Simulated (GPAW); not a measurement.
# A GW chain in GPAW: SrTe (Fm-3m)

How does a plane-wave GW calculation on SrTe (Fm-3m) run from the first input to the gap?

Method: PBE and many-body steps on it, plane waves, in GPAW 26.7.0.

## 1. Set-up

It takes space group Fm-3m (No. 225, cubic). Conventional cell: a = 6.712 Å, b = 6.712 Å, c = 6.712 Å, α = 90.00°, β = 90.00°, γ = 90.00°. Nearest to Sr lie 6 Te at 3.36 Å. Te has 6 Sr at 3.36 Å nearest. Farther neighbours and most contacts between anions are not listed.

As a file:

```cif
data_structure
_symmetry_space_group_name_H-M 'P 1'
_symmetry_Int_Tables_number 1
_cell_length_a 4.7459
_cell_length_b 4.7459
_cell_length_c 4.7459
_cell_angle_alpha 60.000
_cell_angle_beta 60.000
_cell_angle_gamma 60.000
_cell_volume 75.58
loop_
_atom_site_label
_atom_site_type_symbol
_atom_site_fract_x
_atom_site_fract_y
_atom_site_fract_z
_atom_site_occupancy
Sr1 Sr 0.00000 0.00000 0.00000 1
Te2 Te 0.50000 0.50000 0.50000 1
```

The cell and positions are those that the Materials Project relaxed with its own functionals (PBE, PBE+U or r2SCAN), kept fixed. Spin-orbit coupling is left out unless a step names it.

## 2. Ground state

This step: GPAW 26.7.0; DFT, PBE, plane waves, PAW.

The ground-state density comes first.

File run.py:

```python
import json
import numpy as np
from gpaw.mpi import world
from ase import Atoms
from gpaw import GPAW, PW, FermiDirac

atoms = Atoms(['Sr', 'Te'],
    cell=[[0.0000000000, 3.3558353104, 3.3558353104],
      [3.3558353104, 0.0000000000, 3.3558353104],
      [3.3558353104, 3.3558353104, 0.0000000000]],
    scaled_positions=[[0.0000000000, 0.0000000000, 0.0000000000],
      [0.5000000000, 0.5000000000, 0.5000000000]],
    pbc=(True, True, True))
calc = GPAW(mode=PW(450),
    xc='PBE',
    kpts={'size': (6, 6, 6), 'gamma': True},
    occupations=FermiDirac(0.001),
    nbands=-7,
    convergence={'density': 1e-6, 'bands': -3},
    maxiter=100,
    txt='gs.txt')
atoms.calc = calc
res = {'energy': atoms.get_potential_energy()}
kpts = calc.get_ibz_k_points()
res['kpts'] = kpts
res['eigenvalues'] = [calc.get_eigenvalues(kpt=k) for k in range(len(kpts))]
res['n_electrons'] = calc.get_number_of_electrons()
calc.write('gs.gpw')

if world.rank == 0:
    with open('result.json', 'w') as f:
        json.dump(res, f, default=lambda x: x.tolist())
```

The run is started by

```sh
> mpirun -n 4 gpaw python run.py
```

Numbers of over 12 decimals in the logs are rounded to 6 here.

What it wrote:

```text
__  _  _
 | _ |_)|_||  |
 |__||  | ||/\| - 26.7.0

Input parameters:
  mode=PW(ecut=450.000000),
  convergence={'density': 1e-06, 'bands': -3},
  kpts=MonkhorstPack(size=(6, 6, 6), gamma=True),
  maxiter=100,
  nbands=-7,
  occupations=Occupations(name='fermi-dirac', width=0.001, fixmagmom=False),
  xc=XC(name='PBE')
  [... matrices ...]
Diagonalizing LCAO Hamiltonian
Converting LCAO to pw mode

                  Te

       Sr

Atoms  # Å, Bohr magnetons
|   | symbol |        x |        y |        z |    initial magnetic moments |
| 0 |     Sr | 0.000000 | 0.000000 | 0.000000 | ( 0.0000,  0.0000,  0.0000) |
| 1 |     Te | 3.355835 | 3.355835 | 3.355835 | ( 0.0000,  0.0000,  0.0000) |

Unit cell  # Å
| periodic |        x |        y |        z |  lengths |    angles |
|      yes | 0.000000 | 3.355835 | 3.355835 | 4.745868 | 60.000000 |
|      yes | 3.355835 | 0.000000 | 3.355835 | 4.745868 | 60.000000 |
|      yes | 3.355835 | 3.355835 | 0.000000 | 4.745868 | 60.000000 |

Number of symmetries: 48
Symmetry operations  # r_c * U_cc + t_c -> r_c
|    | kind |            matrix            |
|  0 |  σ   |  1, 0, 0,  1, 0,-1,  1,-1, 0 |
|  1 |  C2  |  1, 0, 0,  1,-1, 0,  1, 0,-1 |
|  2 |  E   |  1, 0, 0,  0, 1, 0,  0, 0, 1 |
|  3 |  σ   |  1, 0, 0,  0, 0, 1,  0, 1, 0 |
|  4 |  C4  |  1, 0,-1,  1, 0, 0,  1,-1, 0 |
|  5 |  S6  |  1, 0,-1,  1,-1, 0,  1, 0, 0 |
|  6 |  σ   |  1, 0,-1,  0, 1,-1,  0, 0,-1 |
|  7 |  C3  |  1, 0,-1,  0, 0,-1,  0, 1,-1 |
|  8 |  S6  |  1,-1, 0,  1, 0, 0,  1, 0,-1 |
|  9 |  C4  |  1,-1, 0,  1, 0,-1,  1, 0, 0 |
| 10 |  C3  |  1,-1, 0,  0,-1, 1,  0,-1, 0 |
| 11 |  σ   |  1,-1, 0,  0,-1, 0,  0,-1, 1 |
| 12 |  σ   |  0, 1, 0,  1, 0, 0,  0, 0, 1 |
| 13 |  C4  |  0, 1, 0,  0, 1,-1, -1, 1, 0 |
| 14 |  C3  |  0, 1, 0,  0, 0, 1,  1, 0, 0 |
| 15 |  S6  |  0, 1, 0, -1, 1, 0,  0, 1,-1 |
| 16 |  C2  |  0, 1,-1,  1, 0,-1,  0, 0,-1 |
| 17 |  σ   |  0, 1,-1,  0, 1, 0, -1, 1, 0 |
| 18 |  S4  |  0, 1,-1,  0, 0,-1,  1, 0,-1 |
| 19 |  C4  |  0, 1,-1, -1, 1, 0,  0, 1, 0 |
| 20 |  C3  |  0, 0, 1,  1, 0, 0,  0, 1, 0 |
| 21 |  σ   |  0, 0, 1,  0, 1, 0,  1, 0, 0 |
| 22 |  S6  |  0, 0, 1,  0,-1, 1, -1, 0, 1 |
| 23 |  C4  |  0, 0, 1, -1, 0, 1,  0,-1, 1 |
| 24 |  S4  |  0, 0,-1,  1, 0,-1,  0, 1,-1 |
| 25 |  C3  |  0, 0,-1,  0, 1,-1,  1, 0,-1 |
| 26 |  C2  |  0, 0,-1,  0,-1, 0, -1, 0, 0 |
| 27 |  S6  |  0, 0,-1, -1, 0, 0,  0,-1, 0 |
| 28 |  S4  |  0,-1, 1,  1,-1, 0,  0,-1, 0 |
| 29 |  C4  |  0,-1, 1,  0, 0, 1, -1, 0, 1 |
| 30 |  C2  |  0,-1, 1,  0,-1, 0,  1,-1, 0 |
| 31 |  σ   |  0,-1, 1, -1, 0, 1,  0, 0, 1 |
| 32 |  C3  |  0,-1, 0,  1,-1, 0,  0,-1, 1 |
| 33 |  S6  |  0,-1, 0,  0, 0,-1, -1, 0, 0 |
| 34 |  S4  |  0,-1, 0,  0,-1, 1,  1,-1, 0 |
| 35 |  C2  |  0,-1, 0, -1, 0, 0,  0, 0,-1 |
| 36 |  C2  | -1, 1, 0,  0, 1, 0,  0, 1,-1 |
| 37 |  S6  | -1, 1, 0,  0, 1,-1,  0, 1, 0 |
| 38 |  S4  | -1, 1, 0, -1, 0, 1, -1, 0, 0 |
| 39 |  C3  | -1, 1, 0, -1, 0, 0, -1, 0, 1 |
| 40 |  S6  | -1, 0, 1,  0, 0, 1,  0,-1, 1 |
| 41 |  C2  | -1, 0, 1,  0,-1, 1,  0, 0, 1 |
| 42 |  C3  | -1, 0, 1, -1, 1, 0, -1, 0, 0 |
| 43 |  S4  | -1, 0, 1, -1, 0, 0, -1, 1, 0 |
| 44 |  C2  | -1, 0, 0,  0, 0,-1,  0,-1, 0 |
| 45 |  i   | -1, 0, 0,  0,-1, 0,  0, 0,-1 |
| 46 |  σ   | -1, 0, 0, -1, 1, 0, -1, 0, 1 |
| 47 |  C2  | -1, 0, 0, -1, 0, 1, -1, 1, 0 |

BZ-sampling:
  Number of BZ points: 216
  Number of IBZ points: 16

  Monkhorst-Pack size: [6, 6, 6]
  Monkhorst-Pack shift: [0.083333, 0.083333, 0.083333]

K-points  # in reciprocal-cell coordinates
|     |                                coordinates |     weight |
|   0 | (  0.00000000,   0.00000000,   0.00000000) | 0.00462963 |
|   1 | (  0.16666667,   0.16666667,   0.00000000) | 0.02777778 |
|   2 | (  0.16666667,   0.16666667,   0.16666667) | 0.03703704 |
|   3 | (  0.33333333,   0.16666667,   0.16666667) | 0.05555556 |
|   4 | (  0.33333333,   0.33333333,  -0.33333333) | 0.05555556 |
|   5 | (  0.33333333,   0.33333333,   0.00000000) | 0.02777778 |
|   6 | (  0.33333333,   0.33333333,   0.16666667) | 0.11111111 |
|   7 | (  0.33333333,   0.33333333,   0.33333333) | 0.03703704 |
|   8 | (  0.50000000,   0.33333333,  -0.33333333) | 0.11111111 |
|   9 | (  0.50000000,   0.33333333,  -0.16666667) | 0.05555556 |
| ... |                                            |            |
|  15 | (  0.50000000,   0.50000000,   0.50000000) | 0.01851852 |

Plane wave coefficients: 1676
Cutoff: 450.000000 eV

Spin-components: 1 (collinear spins)
Bands:           15
Projectors:      10
Spin-degeneracy: 2
Datatype:        complex128

  Storage: CPU
  Wave functions: 6_293_760 bytes (1_573_440 per core)
  Projectors: 8_811_264 bytes (2_202_816 per core)
  [... matrices ...]
Parallelization:
  kpt:    4
  domain: 1
  band:   1

Density:
  Valence electrons: 16.0
  Components: 1
  Grid points: [24 24 24]
  Charge: 0.0  # |e|

Potential:
  Grid points: [24 24 24]

species:
  Sr:
    name:    Strontium
    Z:       38.0
    valence: 10
    core:    28
    charge:  0.0  # [|e|]
    compensation charges:
      type: gauss
      rc: 0.40  # [Å]
      lmax: 2
    cutoffs:
      filter: 2.39  # [Å]
      core: 1.85  # [Å]
    projectors
    | kind |    occ | energy [eV] | rcut [Å] |
    |   4s |  2.000 |     -40.883 |    1.291 |
    |   5s |  2.000 |      -3.525 |    1.291 |
    |   4p |  6.000 |     -22.826 |    1.291 |
    |    p |        |       4.386 |    1.291 |
    |    d |        |       0.000 |    1.254 |

    Using partial waves for Sr as LCAO basis

  Te:
    name:    Tellurium
    Z:       52.0
    valence: 6
    core:    46
    charge:  0.0  # [|e|]
    compensation charges:
      type: gauss
      rc: 0.36  # [Å]
      lmax: 2
    cutoffs:
      filter: 2.09  # [Å]
      core: 3.17  # [Å]
    projectors
    | kind |    occ | energy [eV] | rcut [Å] |
    |   5s |  2.000 |     -15.089 |    1.180 |
    |   5p |  4.000 |      -5.955 |    1.196 |
    |    s |        |      12.123 |    1.180 |
    |    p |        |      21.256 |    1.196 |
    |    d |        |       0.000 |    1.238 |

    Using partial waves for Te as LCAO basis

Reference energy: -271287.453442  # eV

eigensolver:
  PPCG
  Converge bands: -3
  niter=2

density mixing:
  MSR1-Mixer
  Pratt-step length: 0.05
  Maximum mixing coefficient: 0.75
  Old densities: 10
  SVD Regularization: 0.005
  Good broyden scale: 1.0
  Trust region scale: 1.0
  Backstep threshold: 4.0
  History deletion threshold: 6.0
  Fourier metric: weight=20.0, sigma=0.015

occupation numbers:
  Fermi-Dirac:
    width: 0.0010  # eV

poisson solver:
  ecut: 3600.000000  # eV

xc functional:
  name: PBE with 2 nearest neighbor stencil

Initialization done in: 1.109 s

convergence criteria:
- Maximum integral of absolute [dens]ity change: 1e-06 electrons / valence electron
- Maximum [total energy] change in last 3 cyles: 0.0005 eV / valence electron
- Maximum integral of absolute [eigenst]ate change: 4e-08 eV^2 / valence electron
maximum number of iterations: 100

SCF iterations
|iter     |     time |      energy | eigst |  dens |
|iter:   1|  |   -8.386196 | +2.06 |       |
|iter:   2|  |   -8.389658 | +0.38 | -1.19 |
|iter:   3|  |   -8.346594 | -0.01 | -1.22 |
|iter:   4|  |   -8.351641 | -0.54 | -1.70 |
|iter:   5|  |   -8.352986c| -2.05 | -2.15 |
|iter:   6|  |   -8.353053c| -3.52 | -2.86 |
|iter:   7|  |   -8.353057c| -4.58 | -3.67 |
|iter:   8|  |   -8.353057c| -5.57 | -4.08 |
|iter:   9|  |   -8.353057c| -6.52 | -5.05 |
|iter:  10|  |   -8.353057c| -7.40c| -5.81 |
|iter:  11|  |   -8.353057c| -8.01c| -6.49c|

Converged in 11 steps
SCF loop duration: 2.580 s (0.235 s/step)
Energy contributions relative to reference atoms: (reference = -271287.453442)
  [... matrices ...]
Energy contributions:
  Kinetic:          12.362477
  Coulomb:         -11.016215
  Zero:              0.006983
  External:          0.000000
  Xc:               -9.706303
  Entropy:          -0.000000
  Spinorbit:         0.000000
  ----------------------------
  Free energy:      -8.353057
  Extrapolated:     -8.353057

dipole moment: (-26.356584, -26.356584, -26.356584)  # |e|*Ang

Fermi level: 5.118
Eigenvalues  # (at kpt = [0.000, 0.000, 0.000])
| band index |      eig [eV] | occ [0-2] |
|          0 |       -30.666 |     2.000 |
|          1 |       -12.672 |     2.000 |
|          2 |       -12.672 |     2.000 |
|          3 |       -12.672 |     2.000 |
|          4 |        -5.884 |     2.000 |
|          5 |         3.992 |     2.000 |
|          6 |         3.992 |     2.000 |
|          7 |         3.992 |     2.000 |
|          8 |         6.762 |     0.000 |
|          9 |         7.326 |     0.000 |
|         10 |         7.326 |     0.000 |
|         11 |         7.326 |     0.000 |
|         12 |         7.952 |     0.000 |
|         13 |         7.952 |     0.000 |
|         14 |        11.466 |     0.000 |

Gap: 1.793 eV
Transition (v -> c):
  (s=0, k=0, n=7, [0.00, 0.00, 0.00]) -> (s=0, k=12, n=8, [0.50, 0.50, 0.00])
Direct/indirect transitions are different
Direct gap: 2.514 eV
Transition at: (s=0, k=12, n=7, [0.50, 0.50, 0.00])
# Writing to gs.gpw (mode='')
  [... matrices ...]
```

It took 5.4 s on 4 MPI ranks of Arm Neoverse V1, shared host; peak memory 0.63 GiB.

Numbers from this step:

| Quantity | Value |
| --- | --- |
| total energy | -8.353 eV |
| gap | 1.793 eV |
| k of the valence top | 0, 0, 0 |
| k of the conduction bottom | 0.5, 0.5, 0 |
| least direct gap | 2.514 eV |

The gap is indirect, with the least direct gap 0.72 eV higher.

## 3. Empty states on the mesh, 4×4×4 mesh, 357 bands

The sums over transitions need many empty states on a uniform mesh; this step solves for them.

File run.py:

```python
import json
import numpy as np
from gpaw.mpi import world
from gpaw import GPAW

calc = GPAW('gs.gpw').fixed_density(kpts={'size': (4, 4, 4), 'gamma': True},
    parallel={'domain': 1, 'band': 1},
    txt='nscf.txt')
calc.diagonalize_full_hamiltonian(nbands=357)
calc.write('full.gpw', mode='all')
res = {}
kpts = calc.get_ibz_k_points()
res['kpts'] = kpts
res['eigenvalues'] = [calc.get_eigenvalues(kpt=k) for k in range(len(kpts))]
res['n_electrons'] = calc.get_number_of_electrons()

if world.rank == 0:
    with open('result.json', 'w') as f:
        json.dump(res, f, default=lambda x: x.tolist())
```

The run is started by

```sh
> mpirun -n 4 gpaw python run.py
```

What it wrote:

```text
Diagonalizing LCAO Hamiltonian
Converting LCAO to pw mode
convergence criteria:
- Maximum integral of absolute [eigenst]ate change: 4e-08 eV^2 / valence electron
maximum number of iterations: 100

SCF iterations
|iter     |     time |      energy | eigst |  dens |
|iter:   1|  |             | +1.96 |       |
|iter:   2|  |             | +0.52 |       |
|iter:   3|  |             | +0.04 |       |
[...]
|iter:  11|  |             | -6.14 |       |
|iter:  12|  |             | -6.85 |       |
|iter:  13|  |             | -7.58c|       |
SCF steps: 13
  __  _  _
 | _ |_)|_||  |
 |__||  | ||/\| - 26.7.0

Input parameters:
  mode=PW(ecut=450.000000),
  convergence={'density': 1e-06, 'bands': -3},
  gpts=array([24, 24, 24]),
  kpts=MonkhorstPack(size=(4, 4, 4), gamma=True),
  maxiter=100,
  nbands=15,
  occupations=Occupations(name='fermi-dirac', width=0.001, fixmagmom=False),
  parallel={'domain': 1, 'band': 1},
  xc=XC(name='PBE')
Matrix size: 1639x1639
# Writing to full.gpw (mode='all')
  [... matrices ...]

timing:  # [seconds]
  Total: 10.287  # ━━━━━━━━━━━━━━━━━━━━━━━━━━━━━━━━━━━━━━━━━━━━━━━━━━━━━━━━━━
```

The job ended after 14 s (4 MPI ranks; peak memory 1.5 GiB).

Numbers from this step:

| Item | Value |
| --- | --- |
| gap | 1.793 eV |
| k of the valence top | 0, 0, 0 |
| k of the conduction bottom | 0.5, 0.5, 0 |
| least direct gap | 2.514 eV |
| k points computed | 8 |
| lowest point of the top converged band, above the valence top | 150.6131 eV |

On this mesh the gap is 1.793 eV.

## 4. Screening and self-energy, 4×4×4 mesh, 161 bands, screening to 96 eV

G0W0 replaces the xc potential by the self-energy, built once from these orbitals. Only a window of levels is corrected, while the sums run over the empty bands that the input names.

This step: G0W0 on PBE, plane waves, PAW.

File run.py:

```python
import json
import numpy as np
from gpaw.mpi import world
from gpaw.response.g0w0 import G0W0

gw = G0W0('full.gpw',
    filename='gw',
    kpts=[0, 5],
    bands=(6, 10),
    ecut=96,
    nbands=161,
    integrate_gamma='WS',
    ppa=True)
gw.calculate()
res = {mode: {k: v for k, v in r.items() if k != 'sigma_eskwn'}
       for mode, r in gw.all_results.items()}

if world.rank == 0:
    with open('result.json', 'w') as f:
        json.dump(res, f, default=lambda x: x.tolist())
```

The run is started by

```sh
> mpirun -n 4 gpaw python run.py
```

What it wrote:

```text
Using integrator: PointIntegrator
FrequencyGridDescriptor(from 0.000+0.000j to 0.000+27.211j eV, 2 points)
Nonperiodic BCs:  [False False False]
Using integrator: PointIntegrator
FrequencyGridDescriptor(from 0.000+0.000j to 0.000+27.211j eV, 2 points)
Nonperiodic BCs:  [False False False]
  ___  _ _ _
 |   || | | |
 | | || | | |
 |__ ||_____|
 |___|

BZ k-points: Symmetries present (total): 48

  [... matrices ...]
64 k-points: 4 x 4 x 4 Monkhorst-Pack grid + [1/8,1/8,1/8]
8 k-points in the irreducible part of the Brillouin zone
       k-points in crystal coordinates                weights
   0:     0.00000000    0.00000000    0.00000000          1/64
   1:     0.25000000    0.25000000    0.00000000          6/64
   2:     0.25000000    0.25000000    0.25000000          8/64
   3:     0.50000000    0.25000000   -0.25000000          6/64
   4:     0.50000000    0.25000000    0.25000000         12/64
   5:     0.50000000    0.50000000    0.00000000          3/64
   6:     0.50000000    0.50000000    0.25000000         24/64
   7:     0.50000000    0.50000000    0.50000000          4/64

Distributing spins, k-points and bands (1 x 2 x 4) over 4 processes
Number of blocks: 1

Quasi particle states:
k-points (IBZ indices): [0, 5]
Band range: (6, 10)
  [... matrices ...]
Computational parameters:
Plane wave cut-off: 96 eV
Number of bands: 161
Coulomb cutoff: None
Broadening: 0.1 eV

fxc modes: GW
Kernel: RPA
Using Godby-Needs plasmon-pole approximation:
  Fitting energy: i*E0, E0 = 1.000 Hartree
Summing all q:

Calculating screened Coulomb potential
No Coulomb truncation
FrequencyGridDescriptor(from 0.000+0.000j to 0.000+27.211j eV, 2 points)
Removing empty qpoint cache files...

Calculating chi0 body with:
    Ground state adapter containing:
    Number of spins: 1
    Number of kpoints: 64
    Number of irreducible kpoints: 8
    Number of completely occupied states: 8
    Number of partially occupied states: 8
    Occupied states memory: 1.6875 M / cpu

    Linear response parametrization:
    q_c: [0.0, 0.0, 0.0]
    Number of frequency points: 2
    Planewave cutoff: 96.0
    Number of bands: 161
    Number of planewaves: 169
    Broadening (eta): 1e-06
    comm.size: 4
    kncomm.size: 4
    blockcomm.size: 1

    Memory estimate of potentially large arrays:
        chi0_wGG: 0.871613 M / cpu
Integrating chi0 body.

Symmetries of q_c:
    Direct symmetries (Uq -> q): 48
    Indirect symmetries (TUq -> q): 0
In total 48 allowed symmetries.

  [... matrices ...]
8 groups of equivalent kpoints. 87.5% reduction.

Integral kind: response function
Integrating chi0 head and wings.

Symmetries of q_c:
    Direct symmetries (Uq -> q): 48
    Indirect symmetries (TUq -> q): 0
In total 48 allowed symmetries.

  [... matrices ...]
8 groups of equivalent kpoints. 87.5% reduction.

Integral kind: response function wings

Calculating chi0 body with:
    Ground state adapter containing:
    Number of spins: 1
    Number of kpoints: 64
    Number of irreducible kpoints: 8
    Number of completely occupied states: 8
    Number of partially occupied states: 8
    Occupied states memory: 1.6875 M / cpu

    Linear response parametrization:
[... the further q-points ...]

Results:
f:      Occupation numbers
eps:     KS-eigenvalues [eV]
vxc:     KS vxc [eV]
exx:     Exact exchange [eV]
sigma:   Self-energies [eV]
dsigma:  Self-energy derivatives
Z:       Renormalization factors
qp:      QP-energies [eV]

k-point 0 (0): (0.000, 0.000, 0.000)                GW
band       f     eps     vxc     exx   sigma  dsigma       Z      qp
                                                                   GW
   6   1.000   3.992 -13.496 -15.575   1.108  -0.244   0.804   3.212
   7   1.000   3.992 -13.496 -15.575   1.108  -0.244   0.804   3.212
   8   0.000   6.762 -10.309  -6.374  -3.527  -0.216   0.822   7.098
   9   0.000   7.326  -9.984  -5.414  -3.829  -0.234   0.810   7.926

k-point 1 (5): (0.500, 0.500, 0.000)                GW
band       f     eps     vxc     exx   sigma  dsigma       Z      qp
                                                                   GW
   6   1.000   3.271 -12.821 -15.278   1.339  -0.247   0.802   2.375
   7   1.000   3.271 -12.821 -15.278   1.339  -0.247   0.802   2.375
   8   0.000   5.785  -8.644  -4.863  -3.407  -0.224   0.817   6.090
   9   0.000   7.832  -9.828  -5.675  -3.800  -0.224   0.817   8.121
```

Wall time 42 s (4 MPI ranks); peak memory 1.2 GiB; 2.8 min of CPU time.

This step gave:

```yaml
g0w0_gap_on_the_points_computed: 2.879 eV
least_direct_g0w0_gap_on_the_computed_points: 3.715 eV
z_at_the_valence_top: 0.8039
z_at_the_conduction_bottom: 0.8167
starting_gap_on_the_mesh: 1.793 eV
k_of_the_valence_top: 0, 0, 0
k_of_the_conduction_bottom: 0.5, 0.5, 0
```

The gap on the mesh goes from 1.79 eV to 2.88 eV, a correction of +1.09 eV.

Limits: finite bands, cutoff and mesh; no spin-orbit coupling. v1 is the top filled band, c1 the lowest empty one. The levels before and after the correction (eV, zero at the valence-band top of each column):

```tsv
	conduction bottom	valence top
Kohn-Sham	1.79	0.00
G0W0	2.88	0.00
```

```tsv
	level	energy (eV)
Kohn-Sham	Γ v2-v1	0.000
Kohn-Sham	Γ c1	2.770
Kohn-Sham	Γ c2	3.334
Kohn-Sham	(0.5 0.5 0) v2-v1	-0.721
Kohn-Sham	(0.5 0.5 0) c1	1.793
Kohn-Sham	(0.5 0.5 0) c2	3.839
G0W0	Γ v2-v1	0.000
G0W0	Γ c1	3.886
G0W0	Γ c2	4.715
G0W0	(0.5 0.5 0) v2-v1	-0.837
G0W0	(0.5 0.5 0) c1	2.879
G0W0	(0.5 0.5 0) c2	4.909
```

## 5. Where the time went

Times are wall times on 4 MPI ranks of Arm Neoverse V1, shared host, good to a factor of about two.

```tsv
step	time	share	memory (GiB)
ground state	5.4 s	9 %	0.63
empty states on the mesh	14 s	23 %	1.5
screening and self-energy	42 s	68 %	1.2
```

## 6. Results

```json
{
 "PBE gap": "1.79 eV, indirect",
 "G0W0 gap on the mesh": "2.88 eV",
 "GW settings": "4×4×4 mesh, 161 bands, screening to 96 eV, Godby-Needs plasmon pole",
 "known limits": "not at the basis limit; no spin-orbit coupling"
}
```

**Reading.** G0W0 moves the gap on the mesh from 1.79 eV to 2.88 eV (+1.09 eV), with Z of 0.80 and 0.82 at the edges. Only 2 of the mesh's irreducible points were corrected, so a valley elsewhere could overtake. The dearest step here is «screening and self-energy». Bands and cutoff are finite, so the gap is not at the basis limit. The miss can reach some tenths of an eV and take either sign; the mesh is an error of its own. These stock PAW sets were not made for GW; the filled d or f shell of Te lies in the frozen core, which bears on start and correction. In the G0W0 run levels were corrected at 2 k points alone, so a gap called «on the mesh» is the least over those, and an edge elsewhere would be missed. The many-body steps are scalar-relativistic: spin-orbit coupling is not in them.

[Paths, hosts, dates, memory and timing lines, banners, echoed tables and standing remarks are left out of the program output.]

[Logs are printed without paths, hosts, clocks, repeated set-up lines and the standing remarks that a program may print on its own settings, such as how far it seeks lower states.]

[Runs of the session that timed out or met a known fault of the program may be left out.]

[Hosts, paths, dates, database ids (printed as entryN), source tags and the programs' standing remarks are cut or masked in the printed files.]
